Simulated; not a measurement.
# TiS (model structure) sheet: optical absorption

Wanted: the polarisability per area and the absorbance of a TiS (model structure) sheet. The structure is a model built here, which may or may not match a known phase.

Calculated with an electronic-structure code; DFT, PBE, plane-wave PAW, default files, scalar-relativistic, independent-particle optical response without local fields.

Most raw output is cut from this account.

### Step 1. The structure

The cell holds 4 atoms: 2 Ti and 2 S. Its edges and angles: a = 4.670 Å, b = 4.296 Å, c = 30.104 Å, α = 90.0°, β = 90.0°, γ = 90.0°. All Sn replaced by Ti in a single layer of SnS. Vacuum lies along c. The height across the vacuum is the one that the program set for its solve, not the one typed.

### Step 2. Relaxation

The structure was built or cut out here, so it is relaxed before any spectrum is computed.

This step: DFT, PBE, plane-wave PAW, default files, scalar-relativistic, relaxation.

The input, input.yaml:

```yaml
crystal:
  lattice:
    - [4.66970738, 0.0, 0.0]
    - [0.0, 4.2958291, 0.0]
    - [0.0, 0.0, 18.92544]
  atoms:
    - { symbol: Ti, position: [0.0, 0.0, 0.58327526] }
    - { symbol: Ti, position: [0.5, 0.5, 0.41672474] }
    - { symbol: S, position: [0.0991, 0.0, 0.43572629] }
    - { symbol: S, position: [0.5991, 0.5, 0.56427371] }
  periodic: [true, true, false]
kpoints:
  mp_grid: { grid: [6, 6, 1] }
scf:
  occupations: { method: fermi_dirac, width: 0.05 }
hamiltonian:
  xc: pbe
  pseudopotentials: { kind: paw }
output:
  forces: true
  stress: true
relax:
  f_tol: 0.02
  max_steps: 50
  cell: {}
```

Command:

```
dft run input.yaml --threads 4 --pin off --max-ram 8192MiB --backend cpu --events-out ev --progress --plain --runs-dir out
```

Run time: 85 s. Hardware: 4 threads of Arm Neoverse V2, shared host; peak memory 0.9 GiB; 5.4 min of CPU time.

With the open boundary the program solves in a cell lengthened to 30.1 Å along the normal; volumes below are of that cell.

Relaxation path:

```
step  energy less that of the first step (eV)  largest force component (eV/Å)  volume (Å³)
   1                                   0.0000                          2.5761       603.90
   2                                  -1.5171                          2.3752       586.08
   3                                  -2.8847                          1.7469       568.91
   4                                  -3.9633                          1.0779       547.12
   5                                  -4.6862                          0.7560       527.14
   6                                  -5.1426                          0.3417       506.96
   7                                  -5.4554                          0.1575       475.31
   8                                  -5.5734                          0.2942       442.23
   9                                  -5.6785                          0.3742       421.79
  10                                  -6.2065                          1.2635       392.35
  11                                  -7.1767                          1.1518       367.19
  12                                  -7.9265                          0.8387       334.10
  13                                  -8.1384                          0.0908       335.11
  14                                  -8.1547                          0.1233       330.49
  15                                  -8.1611                          0.0661       328.99
  16                                  -8.1604                          0.1341       327.41
  17                                  -8.1621                          0.0432       328.66
  18                                  -8.1623                          0.0016       328.17
 19*                                  -8.1589                          0.0015       328.17
```

Relaxation steps marked * repeat the geometry before them on a plane-wave basis chosen anew for their cell, so energy and pressure can jump there. Relaxation step 16 was tried and not accepted.

Forces are held to the 4 operations that the run works with; a distortion that breaks them can't arise in this run.

```
cell as run  before  after   change
      a (Å)   4.670  3.302  -29.3 %
      b (Å)   4.296  3.302  -23.1 %
```

The atoms that moved most (Å, along periodic axes as changes of fractional coordinates times the final cell, across vacuum about the mean position):

```
atom      dx     dy      dz  length
 Ti1   0.164  0.000  -0.731   0.749
 Ti2   0.164  0.000   0.731   0.749
  S4  -0.164  0.000   0.462   0.490
  S3  -0.164  0.000  -0.462   0.490
```

Final coordinates:

```cif
data_structure
_symmetry_space_group_name_H-M 'P 1'
_symmetry_Int_Tables_number 1
_cell_length_a 3.3017
_cell_length_b 3.3016
_cell_length_c 30.1041
_cell_angle_alpha 90.000
_cell_angle_beta 90.000
_cell_angle_gamma 90.000
_cell_volume 328.17
loop_
_atom_site_label
_atom_site_type_symbol
_atom_site_fract_x
_atom_site_fract_y
_atom_site_fract_z
_atom_site_occupancy
Ti1 Ti 0.04955 0.00000 0.34242 1
Ti2 Ti 0.54955 0.50000 0.28625 1
S3 S 0.04955 0.00000 0.25860 1
S4 S 0.54955 0.50000 0.37007 1
```

The relaxation ends with a largest force component of 0.0015 eV/Å.

### Step 3. Ground state and bands

The self-consistent density comes first; it also tells whether there is a gap, which decides the occupations and the need for a Drude term.

This step: DFT, PBE, plane-wave PAW, default files, scalar-relativistic, ground state.

The cell differs from the one that the last finished run ended in (c 30.104 → 18.360 Å).

The input, input.yaml:

```yaml
crystal:
  lattice:
    - [3.3017362662, 0.0, 0.0]
    - [0.0, 3.3016203402, 0.0]
    - [0.0, 0.0, 18.36]
  atoms:
    - { symbol: Ti, position: [0.0495492665, 0.0, 0.546047642] }
    - { symbol: Ti, position: [0.5495492665, 0.5, 0.453952358] }
    - { symbol: S, position: [0.0495507335, 0.0, 0.4086092714] }
    - { symbol: S, position: [0.5495507335, 0.5, 0.5913907286] }
kpoints:
  mp_grid: { grid: [8, 8, 1] }
  band_path:
    path:
      - [0.0, 0.0, 0.0]
      - [-0.5, 0.0, 0.0]
      - [-0.5, -0.5, 0.0]
      - [0.0, -0.5, 0.0]
      - [0.0, 0.0, 0.0]
      - [-0.5, -0.5, 0.0]
    npoints: 12
scf:
  occupations: { method: fermi_dirac, width: 0.05 }
  n_extra_bands: 8
hamiltonian:
  xc: pbe
  pseudopotentials: { kind: paw }
output:
  forces: true
  stress: true
  populations: true
  write_bands: true
  write_density: true
  write_potential: true
  elf: true
  volumetric_format: npy
```

It took 3.8 s on 4 threads; peak memory 0.54 GiB; 13 s of CPU time.

This step gave:

| Quantity | Value |
| --- | --- |
| free energy | -6808.7173 eV |
| Fermi energy | 1.346 eV |
| electrons | 36 |
| symmetry operations | 8 |
| gap on the path | 0 eV |

There are states at the Fermi level within the smearing, so the occupations stay smeared and the carriers get a Drude term. The cell is left with forces up to 0.10 eV/Å after its relaxation.

The electronic bands at the labelled points (eV, zero at the Fermi level; # counts the bands kept):

```
  point     #5     #6     #7     #8     #9   #10   #11   #12
      Γ  -2.69  -2.59  -2.59  -0.67  -0.01  0.09  0.09  1.25
halfway  -3.62  -3.20  -1.32  -0.23   0.04  0.54  0.89  1.08
      X  -3.91  -3.91  -0.71  -0.71   0.80  0.80  0.89  0.89
halfway  -3.85  -3.85  -1.43  -1.43   0.85  0.85  1.81  1.81
      S  -4.05  -4.05  -1.78  -1.78   1.32  1.32  1.94  1.94
halfway  -3.85  -3.85  -1.43  -1.43   0.85  0.85  1.81  1.81
      Y  -3.91  -3.91  -0.71  -0.71   0.79  0.79  0.89  0.89
halfway  -3.62  -3.20  -1.32  -0.23   0.04  0.54  0.89  1.08
      Γ  -2.69  -2.59  -2.59  -0.67  -0.01  0.09  0.09  1.25
halfway  -4.69  -4.11  -1.52  -0.08   0.54  0.83  1.16  1.32
      S  -4.05  -4.05  -1.78  -1.78   1.32  1.32  1.94  1.94
```

ELF in the ca plane at fractional y = 0.000, with atoms of Ti and S within 0.2 Å of it. It is the smooth field of the valence electrons, not physical close to the nuclei.

Ten even steps from '0' (0.00) to '9' (0.87), each cell a mean:
```
00000000000002699868823666100000000000000000
00000000000001368998632221110000000000000000
00000000000000024554444211110000000000000000
00000000000000001222355321110000000000000000
00000000000000135665443211110000000000000000
00000000000001479998732443100000000000000000
00000000000002699648823646100000000000000000
00000000000003699306824416200000000000000000
```
Atoms in or near the plane, at fractional coordinates: Ti at (0.55, 0.05), S at (0.41, 0.05).

Electrostatic potential energy in the ca plane at fractional y = 0.000, with atoms of Ti and S within 0.2 Å of it. With pseudopotentials it is smooth inside the atoms' cores, unlike the true potential.

Ten even steps from '0' (-34 eV) to '9' (5 eV), each cell a mean:
```
99999999999999995002784001689999999999999999
99999999999999998657887546899999999999999999
99999999999999999988999888999999999999999999
99999999999999999999999989999999999999999999
99999999999999999888998878999999999999999999
99999999999999997436886325799999999999999999
99999999999999984001773001589999999999999999
99999999999999982010672000489999999999999999
```
Atoms in or near the plane, at fractional coordinates: Ti at (0.55, 0.05), S at (0.41, 0.05).

### Step 4. Spectrum

The spectrum is a sum over vertical transitions between filled and empty bands at the fixed density, so many empty bands are needed.

This step: DFT, PBE, plane-wave PAW, default files, scalar-relativistic, independent-particle optical response without local fields.

input.yaml, the sections that differ from step 3:

```yaml
kpoints:
  mp_grid: { grid: [11, 11, 1] }
scf:
  occupations: { method: fermi_dirac, width: 0.1 }
output:
  optics:
    e_range: [0, 20]
    de: 0.05
    sigma: 0.1
    drude_damping: 0.1
    nscf_kmesh: { grid: [20, 20, 1] }
    bands: { spectra_wanted_up_to: 20 }
# crystal, hamiltonian: as in step 3
```

Elapsed: 82 s, on 4 threads; peak memory 2.6 GiB.

Numbers from this step:

- strongest absorbance peak: 5.519 eV
- peak absorbance: 18.30 %
- bands summed: 105
- spectra valid up to: 28.42 eV
- program's estimate of the k-sum error in Im epsilon: 0.24 %
- electrons in the f-sum: 25.12

The absorbance of the free sheet, E ∥ x or y has structure finer than the step of the table below, so its rows give means over 1 eV, whole bins alone (the curve runs from 0.3 to 20 eV). Peaks (eV: height): 1.4: 13.6, 5.5: 18.2, 7.0: 14.2, 8.4: 12.4, 10.8: 14.3, 13.8: 8.70, 15.4: 6.85.

Absorbance of the free sheet, E ∥ x or y against photon energy; means over each step:

```
photon energy (eV)  absorbance of the free sheet, E ∥ x or y (%)
                 1                                          5.82
                 2                                          6.61
                 3                                          5.08
                 4                                          7.65
                 5                                          12.6
                 6                                          13.4
                 7                                          10.9
                 8                                          9.38
                 9                                          9.00
                10                                          11.7
                11                                          12.7
                12                                          9.91
                13                                          7.34
                14                                          6.94
                15                                          5.30
                16                                          3.45
                17                                          3.22
                18                                          1.67
                19                                          1.42
```

The Im polarisability per area, E ∥ x or y has structure finer than the step of the table below, so its rows give means over 0.5 eV, whole bins alone (the curve runs from 0.3 to 20 eV). Peaks (eV: height): 1.45: 17.1, 5.50: 6.45.

The Im polarisability per area, E ∥ x or y by photon energy; means over each step:

photon energy (eV), Im polarisability per area, E ∥ x or y (Å) and a bar:
```
      1.0        6.8 ###############
      1.5       13.1 ##############################
      2.0        5.4 ############
      2.5        2.2 #####
      3.0        2.8 ######
      3.5        3.6 ########
      4.0        3.0 #######
      4.5        3.8 #########
      5.0        4.3 ##########
      5.5        5.5 #############
      6.0        4.1 #########
      6.5        3.0 #######
      7.0        3.1 #######
      7.5        1.8 ####
      8.0        1.9 ####
      8.5        2.2 #####
      9.0        1.7 ####
      9.5        1.6 ###
     10.0        2.2 #####
     10.5        2.4 #####
     11.0        2.1 #####
     11.5        1.7 ####
     12.0        1.4 ###
     12.5        1.3 ###
     13.0        1.0 ##
     13.5        0.9 ##
     14.0        0.8 ##
     14.5        0.7 #
     15.0        0.5 #
     15.5        0.6 #
     16.0        0.3 
     16.5        0.3 #
     17.0        0.3 
     17.5        0.2 
     18.0        0.1 
     18.5        0.1 
     19.0        0.1 
     19.5        0.1
```

Re polarisability per area, E ∥ x or y against photon energy:

```
photon energy (eV)  Re polarisability per area, E ∥ x or y (Å)
               0.5                                       -50.0
               1.0                                       -3.84
               1.5                                       -4.00
               2.0                                       -5.79
               2.5                                      -0.935
               3.0                                        1.21
               3.5                                        1.40
               4.0                                        1.25
               4.5                                        2.12
               5.0                                        1.08
               5.5                                       0.437
               6.0                                       -1.54
               6.5                                      -0.552
               7.0                                       -2.01
               7.5                                      -0.974
               8.0                                      -0.494
               8.5                                       -1.03
               9.0                                      -0.798
               9.5                                      -0.379
              10.0                                      0.0963
              10.5                                      -0.743
              11.0                                       -1.40
              11.5                                       -1.46
              12.0                                       -1.25
              12.5                                       -1.47
              13.0                                       -1.43
              13.5                                       -1.01
              14.0                                       -1.29
              14.5                                       -1.18
              15.0                                       -1.04
              15.5                                       -1.22
              16.0                                      -0.939
              16.5                                      -0.828
              17.0                                      -0.806
              17.5                                      -0.844
              18.0                                      -0.748
              18.5                                      -0.648
              19.0                                      -0.590
              19.5                                      -0.564
              20.0                                      -0.525
```

### Step 5. Outcome

```
gap on the path           : 0 eV
strongest absorbance peak : 5.52 eV
peak absorbance           : 18.3 %
```

**Reading.** At this level (PBE, independent particles) the TiS sheet is metallic or nearly so and absorbs 3.6 % of green light at normal incidence. In the base run the highest peak of the absorbance, the carriers’ rise at the lowest energies apart, is 18.3 % of normally incident light, at 5.52 eV (E ∥ x, up to 20 eV). The carriers' damping of 0.1 eV is typed, not computed; it shapes the response at the lowest energies. The run has no spin polarisation; magnetic order or correlation, untested here, could change the spectrum. In the base run the cell is 18.4 Å high, and the in-plane polarisability is (ε − 1) times that height over 4π; a run in another cell uses its own height. The Fermi-Dirac width of 0.1 eV acts as an electron temperature of 1200 K in the carriers' term.

[Logs are printed without paths, hosts, clocks, repeated set-up lines and the standing remarks that a program may print on its own settings, such as how far it seeks lower states.]

[Hosts, paths, dates, database ids (printed as entryN), source tags and the programs' standing remarks are cut or masked in the printed files.]
